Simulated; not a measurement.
# LiHg (Pm-3m): electron–phonon couplings under several functionals, part 2 of 2

Each step names its level of theory.

So far, highest frequency, solved or plainly interpolated (cm⁻¹): step 3 (couplings from displaced supercells: Gaussian smearing of …) 324.

### Step 4. Couplings at the supercell's wavevectors: HSE06 at the same cell, Gaussian smearing of 0.4 eV

Displaced supercells give the couplings at their own wavevectors under any functional, without linear response.

This step: DFT HSE06, scalar-relativistic, plane waves, PAW.

Contents of input.yaml:

```yaml
crystal:
  lattice:
    - [3.2522227222, 0.0, 0.0]
    - [0.0, 3.2522227222, 0.0]
    - [0.0, 0.0, 3.2522227222]
  atoms:
    - { symbol: Li, position: [0.0, 0.0, 0.0] }
    - { symbol: Hg, position: [0.5, 0.5, 0.5] }
kpoints:
  mp_grid: { grid: [6, 6, 6] }
hamiltonian:
  xc: hse06
scf:
  occupations: { method: gaussian, width: 0.4 }
output:
  eigenvalues: true
phonons:
  method: fd
  supercell: [2, 2, 2]
  temperatures: { t_max: 1000, t_step: 50 }
  qpath:
    path:
      - [[0.0, 0.0, 0.0], [0.0, 0.5, 0.0], [0.5, 0.5, 0.0], [0.0, 0.0, 0.0], [0.5, 0.5, 0.5], [0.0, 0.5, 0.0]]
      - [[0.5, 0.5, 0.5], [0.5, 0.5, 0.0]]
    npoints: 10
  commensurate_couplings: {}
```

Started as:

```console
$ dft run input.yaml --threads 8 --pin off --max-ram 20480MiB --backend cpu --events-out ev --progress --plain --runs-dir out
```

Numbers of over 12 decimals in the logs are rounded to 6 here.

The program printed:

```text
[...]
Crystal: 16 atoms, lattice volume = 275.189 Å³
Basis set: ecut = 420 eV, 5449 PW (Γ), exchange–correlation on 135×135×135 points (27 copies of the dense FFT grid, shifted against one another)
Bands: 128, of which v1, the nominal top of the filled ones, is band 92 counted from 1 (91 counted from 0)
Symmetry: 384 space group operations
k-points: 4 of 27
[...]
SCF iter   1: F=—  HF=-112151.045042 eV  |F-HF|=—  |Δ(HF+E_count)|=         —  Δρ=3.29e-3  dr2=2.30e-2  ethr=1.77e-3  ⟨swp⟩=13.5  Hψ=2375  notcnv=0  reapply=1
[...]
SCF iter   8: F=-112151.037928 eV  HF=-112151.037928 eV  |F-HF|=5.82e-11  |Δ(HF+E_count)|=   2.85e-9  Δρ=1.92e-7  dr2=5.25e-11  ethr=5.45e-12 (applied; sched 2.95e-12)  ⟨swp⟩=3.0  Hψ=935  notcnv=0
SCF 1 converged in 8 iterations: F = -112151.037928 eV  dr2 = 5.25e-11
[...]
Exchange kernel: α = 0.2500, screened, ω = 0.2079 Å⁻¹, Wigner–Seitz truncation, v(0) = 1044.8556 eV·Å³, q-mesh 3×3×3, nearest image of the exchange supercell L = 19.51 Å, pair-density grid 32×32×32, without the augmentation charges, whose exchange is taken in its separable form by FFT convolution over the k-point mesh (sized by the pseudopotential files, 45×45×45 at the most), smooth part of the exact exchange by density-matrix convolution
Frozen-core exchange: fock
[...]
SCF iter   6: F=-112177.498909 eV  HF=-112177.498909 eV  |F-HF|=3.64e-8  |Δ(HF+E_count)|=   3.89e-5  Δρ=3.62e-5  dr2=7.87e-6  ethr=6.14e-8  ⟨swp⟩=3.0  Hψ=1065  notcnv=0
SCF 2 stopped early in 6 iterations: F = -112177.498909 eV  dr2 = 7.87e-6
[...]
hybrid outer 1: dexx = +3.087e-2 eV, tail = 2.12e-4 eV
[...]
Frozen-core exchange: fock
SCF iter   1: F=—  HF=-112177.499720 eV  |F-HF|=—  |Δ(HF+E_count)|=         —  Δρ=5.89e-5  dr2=2.11e-6  ethr=5.77e-7  ⟨swp⟩=6.8  Hψ=1452  notcnv=0
[...]
SCF iter   7: F=-112177.499720 eV  HF=-112177.499720 eV  |F-HF|=2.91e-11  |Δ(HF+E_count)|=  1.46e-11  Δρ=3.36e-8  dr2=4.08e-12  ethr=5.41e-12 (applied; sched 1.00e-12)  ⟨swp⟩=2.0  Hψ=892  notcnv=0
SCF 3 converged in 7 iterations: F = -112177.499720 eV  dr2 = 4.08e-12
  Residual-converged pass: ⟨swp⟩=3.0  Hψ=939  notcnv=0  max |occ|·‖R‖ = 1.6e-7 eV (tolerance 1.7e-7 eV)  dr2=3.85e-12  dr2_onsite=1.80e-13  max |Δocc| = 5.0e-13
hybrid outer 2: dexx = +1.574e-6 eV, tail = 1.04e-7 eV, Δε = 1.77e-3 eV (about 5.04e-5 eV left of the loop's levels)
[...]
Frozen-core exchange: fock
SCF iter   1: F=—  HF=-112177.499722 eV  |F-HF|=—  |Δ(HF+E_count)|=         —  Δρ=2.77e-6  dr2=7.90e-9  ethr=2.82e-10  ⟨swp⟩=8.8  Hψ=1542  notcnv=0
[...]
SCF iter   4: F=-112177.499722 eV  HF=-112177.499722 eV  |F-HF|=1.46e-11  |Δ(HF+E_count)|=  2.91e-11  Δρ=4.50e-8  dr2=9.37e-12  ethr=5.41e-12 (applied; sched 1.00e-12)  ⟨swp⟩=2.0  Hψ=892  notcnv=0
SCF 4 converged in 4 iterations: F = -112177.499722 eV  dr2 = 9.37e-12
[...]
Symmetry: 8 space group operations
k-points: 6 of 27 (time reversal used)
[...]
Frozen-core exchange: fock
[...]
SCF iter   6: F=-112177.499714 eV  HF=-112177.499714 eV  |F-HF|=8.15e-10  |Δ(HF+E_count)|=   1.59e-9  Δρ=3.23e-7  dr2=1.09e-9  ethr=5.51e-12 (applied; sched 3.32e-12)  ⟨swp⟩=3.0  Hψ=1358  notcnv=0
SCF 5 stopped early in 6 iterations: F = -112177.499714 eV  dr2 = 1.09e-9
[...]
hybrid outer 1: dexx = +3.082e-6 eV, tail = 5.01e-9 eV
[...]
Frozen-core exchange: fock
SCF iter   1: F=—  HF=-112177.499714 eV  |F-HF|=—  |Δ(HF+E_count)|=         —  Δρ=2.06e-7  dr2=1.33e-10  ethr=1.36e-11  ⟨swp⟩=9.2  Hψ=2296  notcnv=0
[...]
SCF iter   4: F=-112177.499714 eV  HF=-112177.499714 eV  |F-HF|=0.00e0  |Δ(HF+E_count)|=  2.91e-11  Δρ=1.80e-8  dr2=2.59e-12  ethr=5.41e-12 (applied; sched 1.00e-12)  ⟨swp⟩=2.0  Hψ=1338  notcnv=0
SCF 6 converged in 4 iterations: F = -112177.499714 eV  dr2 = 2.59e-12
[...]
Frozen-core exchange: fock
[...]
SCF iter   2: F=-112177.499714 eV  HF=-112177.499714 eV  |F-HF|=0.00e0  |Δ(HF+E_count)|=    0.00e0  Δρ=1.34e-8  dr2=1.41e-12  ethr=5.41e-12 (applied; sched 1.00e-12)  ⟨swp⟩=2.0  Hψ=1338  notcnv=0
SCF 7 converged in 2 iterations: F = -112177.499714 eV  dr2 = 1.41e-12
[...]
Symmetry: 4 space group operations
k-points: 8 of 27 (time reversal used)
[...]
Frozen-core exchange: fock
[...]
SCF iter   5: F=-112177.499704 eV  HF=-112177.499704 eV  |F-HF|=1.16e-10  |Δ(HF+E_count)|=   2.65e-8  Δρ=3.08e-7  dr2=3.92e-10  ethr=5.44e-12 (applied; sched 2.53e-12)  ⟨swp⟩=2.1  Hψ=1785  notcnv=0  defer=1
SCF 8 stopped early in 5 iterations: F = -112177.499704 eV  dr2 = 3.92e-10
[...]
hybrid outer 1: dexx = +8.923e-6 eV, tail = 4.00e-8 eV
[...]
Frozen-core exchange: fock
SCF iter   1: F=—  HF=-112177.499712 eV  |F-HF|=—  |Δ(HF+E_count)|=         —  Δρ=3.57e-7  dr2=1.79e-10  ethr=7.65e-11  ⟨swp⟩=8.5  Hψ=2915  notcnv=0
[...]
SCF iter   5: F=-112177.499712 eV  HF=-112177.499712 eV  |F-HF|=2.91e-11  |Δ(HF+E_count)|=    0.00e0  Δρ=4.75e-9  dr2=1.35e-13  ethr=5.41e-12 (applied; sched 1.00e-12)  ⟨swp⟩=2.0  Hψ=1783  notcnv=0
SCF 9 converged in 5 iterations: F = -112177.499712 eV  dr2 = 1.35e-13
[...]
Frozen-core exchange: fock
SCF iter   1: F=—  HF=-112177.499712 eV  |F-HF|=—  |Δ(HF+E_count)|=         —  Δρ=1.25e-8  dr2=4.03e-13  ethr=8.72e-12 (applied; sched 1.00e-12)  ⟨swp⟩=10.0  Hψ=2578  notcnv=0
[...]
SCF iter   3: F=-112177.499712 eV  HF=-112177.499712 eV  |F-HF|=0.00e0  |Δ(HF+E_count)|=  1.31e-10  Δρ=2.04e-9  dr2=2.54e-14  ethr=5.41e-12 (applied; sched 1.00e-12)  ⟨swp⟩=2.0  Hψ=1783  notcnv=0
SCF 10 converged in 3 iterations: F = -112177.499712 eV  dr2 = 2.54e-14
[...]
Frozen-core exchange: fock
SCF iter   1: F=—  HF=-112177.499712 eV  |F-HF|=—  |Δ(HF+E_count)|=         —  Δρ=2.25e-9  dr2=2.43e-14  ethr=8.12e-12 (applied; sched 1.00e-12)  ⟨swp⟩=8.9  Hψ=2413  notcnv=0
SCF iter   2: F=-112177.499712 eV  HF=-112177.499712 eV  |F-HF|=1.46e-11  |Δ(HF+E_count)|=    0.00e0  Δρ=1.43e-9  dr2=1.28e-14  ethr=5.41e-12 (applied; sched 1.00e-12)  ⟨swp⟩=2.0  Hψ=1783  notcnv=0
SCF 11 converged in 2 iterations: F = -112177.499712 eV  dr2 = 1.28e-14
[...]
Frozen-core exchange: fock
SCF iter   1: F=—  HF=-112177.499712 eV  |F-HF|=—  |Δ(HF+E_count)|=         —  Δρ=1.39e-9  dr2=1.23e-14  ethr=7.83e-12 (applied; sched 1.00e-12)  ⟨swp⟩=7.8  Hψ=2344  notcnv=0
SCF iter   2: F=-112177.499712 eV  HF=-112177.499712 eV  |F-HF|=0.00e0  |Δ(HF+E_count)|=  1.46e-11  Δρ=9.18e-10  dr2=7.19e-15  ethr=5.41e-12 (applied; sched 1.00e-12)  ⟨swp⟩=2.0  Hψ=1783  notcnv=0
SCF 12 converged in 2 iterations: F = -112177.499712 eV  dr2 = 7.19e-15
[...]
hybrid SCF converged: 3 outer / 17 inner (+8 warm-up), last move |dexx| = 2.85e-9 eV, tail = 8.10e-11 eV
Stability not checked: this state was not tested for a lower state beside it, because the functional holds exact exchange (a hybrid, or Hartree-Fock), whose exchange loop this test does not read (fock_operator; see scf.lower_state_search)
Free energy (F): -112177.499722 eV
Frozen-core exchange: fock
[...]
Internal energy: -112177.009917 eV  (E = F + TS)
E sigma→0 (E₀):  -112177.254819 eV
Entropy (-TS):   -0.489805 eV (-30.613 meV/atom)
Fermi energy:    11.726097 eV
[...]
--- Band table (eV) ---
  k-point 0: bands = [... 88 lower, 9.8718, 9.8718, 10.3621, 10.3621, 10.3621, 10.3621, 10.3621, 10.3621, ... 32 higher]
  k-point 1: bands = [... 88 lower, 9.9355, 9.9355, 10.1873, 11.0788, 11.0788, 11.2877, 11.3498, 12.8427, ... 32 higher]
  k-point 2: bands = [... 88 lower, 9.5818, 10.5544, 10.5544, 11.6611, 11.6611, 11.8449, 11.9468, 13.9648, ... 32 higher]
  k-point 3: bands = [... 88 lower, 12.1072, 12.1072, 12.1072, 12.5055, 12.5055, 12.5055, 14.2121, 14.2121, ... 32 higher]
[...]
ASR residual: 1.875e-4 → 0.000e0 eV/Å²; symmetrization residual: 1.691e-5 eV/Å²
  largest component of a force at the reference: 8.8e-24 eV/Å
  ASR residual per site (eV/Å²): 1.87e-4 9.23e-5
  Γ frequencies (cm⁻¹): 0.00 0.00 0.00 288.02 288.02 288.02
[...]
--- Electron–phonon couplings at the supercell's wavevectors ---
  state of the semilocal parent: not shown to be the lowest (no lower one is searched for)
[...]
width 0.262 eV: couplings over the semilocal parent's, under its weights: 1.3684
[...]
width 0.524 eV: couplings over the semilocal parent's, under its weights: 1.3429
[...]
```

Wall time 2.8 min (8 threads of Arm Neoverse V2, shared host); peak memory 3.5 GiB; 20 min of CPU time.

This step gave:

```yaml
zero_point_energy: 0.06715 eV/cell
highest_frequency_solved_or_plainly_interpolated: 331.4 cm⁻¹
debye_temperature_second_moment: 409 K
```

At the supercell's wavevectors; few wavevectors, no converged lambda. Couplings at the supercell's wavevectors:

```tsv
channel	q1	q2	q3	star	mode	omega (meV)	lambda, width 0.262 eV	lambda, width 0.524 eV	<D²> (eV/Å)², width 0.262 eV	<D²> (eV/Å)², width 0.524 eV	hybrid_lambda_w1	parent_lambda_w1	hybrid_lambda_w2	parent_lambda_w2
1	0	0	0	1	4	35.71	4.91e-10	5.67e-4	6.48e-10	0.001466	1.62e-9	1.15e-9	7.38e-4	5.23e-4
1	0	0	0	1	5	35.71	4.91e-10	5.67e-4	6.48e-10	0.001466	1.62e-9	1.15e-9	7.38e-4	5.23e-4
1	0	0	0	1	6	35.71	4.91e-10	5.67e-4	6.48e-10	0.001466	1.62e-9	1.15e-9	7.38e-4	5.23e-4
1	0	0	0.5	3	1	6.958	0.1622	0.07334	0.4788	0.4574	0.1639	0.1366	0.07617	0.06468
1	0	0	0.5	3	2	6.958	0.1622	0.07334	0.4788	0.4574	0.1639	0.1366	0.07617	0.06468
1	0	0	0.5	3	3	8.572	0.6182	0.2546	2.77	2.411	0.6245	0.4377	0.267	0.1886
1	0	0	0.5	3	4	37.77	0.02668	0.015	0.0803	0.09537	0.02652	0.02204	0.01457	0.01185
1	0	0	0.5	3	5	37.77	0.02668	0.015	0.0803	0.09537	0.02652	0.02204	0.01457	0.01185
1	0	0	0.5	3	6	38.59	0.2323	0.09928	0.7297	0.6591	0.2346	0.1757	0.1082	0.0816
1	0	0.5	0.5	3	1	5.573	0.6941	0.3582	0.7307	0.6687	0.7219	0.5203	0.3687	0.2685
1	0	0.5	0.5	3	2	5.573	0.6941	0.3582	0.7307	0.6687	0.7219	0.5203	0.3687	0.2685
1	0	0.5	0.5	3	3	7.535	0.005845	0.06653	0.02122	0.4283	0.00195	0.001742	0.04865	0.04348
1	0	0.5	0.5	3	4	33.83	0.349	0.1852	0.8841	0.8318	0.337	0.2485	0.1783	0.1315
1	0	0.5	0.5	3	5	39.47	0.1484	0.0759	0.5277	0.4785	0.1498	0.1032	0.07564	0.05234
1	0	0.5	0.5	3	6	39.47	0.1484	0.0759	0.5277	0.4785	0.1498	0.1032	0.07564	0.05234
1	0.5	0.5	0.5	1	1	9.509	1.23e-4	0.05815	2.569	2.782	9.45e-4	7.47e-4	0.09317	0.07472
1	0.5	0.5	0.5	1	2	9.509	1.23e-4	0.05815	2.569	2.782	9.45e-4	7.47e-4	0.09317	0.07472
1	0.5	0.5	0.5	1	3	9.509	1.23e-4	0.05815	2.569	2.782	9.45e-4	7.47e-4	0.09317	0.07472
1	0.5	0.5	0.5	1	4	41.09	2.14e-5	0.01128	0.2873	0.3487	1.61e-4	1.17e-4	0.01827	0.01379
1	0.5	0.5	0.5	1	5	41.09	2.14e-5	0.01128	0.2873	0.3487	1.61e-4	1.17e-4	0.01827	0.01379
1	0.5	0.5	0.5	1	6	41.09	2.14e-5	0.01128	0.2873	0.3487	1.61e-4	1.17e-4	0.01827	0.01379
```

Among the solved wavevectors the lowest mode, translations apart, is 44.9 cm⁻¹, so these are real on this k mesh.

### Step 5. Summary of results

| Quantity | Value |
| --- | --- |
| phonon run of the rows without a label of their own | PBEsol, supercell 2×2×2, k 8×8×8, scattering 16×16×16 |
| softest mode on the q mesh | 37.2 cm⁻¹ at q = (0.5, 0, 0.5) |
| highest frequency, solved or plainly interpolated | 324 cm⁻¹ |
| mean coupling λ at the supercell's wavevectors, PBEsol, k 8×8×8, width 0.393 eV | 0.787; 0.504 on the denser mesh 16×16×16 |
| mean coupling λ at the supercell's wavevectors, HSE06, k 6×6×6, width 0.524 eV | 0.737 |

**Reading.** Couplings at a small supercell's wavevectors rest on few pairs of levels; they show trends and are no converged coupling constant. These means stand on unlike meshes and widths, so they do not show the effect of the functional; a hybrid run's own comparison with its semilocal parent, in its log and table, does. Spin–orbit coupling, left out here, matters for Hg.

[Logs are printed without paths, hosts, clocks, repeated set-up lines and the standing remarks that a program may print on its own settings, such as how far it seeks lower states.]

[Hosts, paths, dates, database ids (printed as entryN), source tags and the programs' standing remarks are cut or masked in the printed files.]
